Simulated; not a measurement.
## Tc of YbAl3 (Pm-3m) from its phonons

It takes space group Pm-3m (No. 221, cubic). Conventional cell: a = 4.179 Å, b = 4.179 Å, c = 4.179 Å, α = 90.00°, β = 90.00°, γ = 90.00°. Yb has 12 Al at 2.96 Å nearest. Al has 8 Al at 2.96 Å and 4 Yb at 2.96 Å nearest. Farther neighbours are not listed.

| Quantity | Value |
| --- | --- |
| method | DFT PBEsol, scalar-relativistic, plane waves, PAW |
| program | unnamed code |
| settings of one run | cutoff 420 eV, 6×6×6 k-mesh, Methfessel-Paxton occupations, smearing width 0.2 eV, 12×12×12 scattering mesh, 2×2×2 q-mesh |
| cost | 7 runs, 8.7 min in all on 4 threads of Arm Neoverse V2, shared host (the runs of this entry) |
| notes | The program’s warnings: eigensolver not converged. By the run’s own test λ is not converged in the fine mesh: it moves by 1308 % between the two finest, and by up to 4500 % in the other runs. The run’s transport test calls it not converged in the mesh; ρ(300 K) moves by 9 % in the component that moves most. μ* is a typed number, phonons are harmonic, and spin fluctuations are left out; with λ this near or under μ*(1 + 0.62 λ), the formulas give Tc only to its order of magnitude, or none. |
| meshes | q 2×2×2, k 6×6×6, scattering 12×12×12 |
| coupling constant λ | 0.138 |
| log mean phonon energy ħω_log | 20.2 meV |

In the last run (PBEsol, q 2×2×2, k 6×6×6, scattering 12×12×12), with λ = 0.14 and ħω_log = 20.2 meV, Tc at μ* = 0.13 is under 1 mK by the formulas. In that run Allen and Dynes's formula gives no transition above 0.05 K at μ* = 0.10 or more.

[Hosts, paths, dates, database ids (printed as entryN), source tags and the programs' standing remarks are cut or masked in the printed files.]
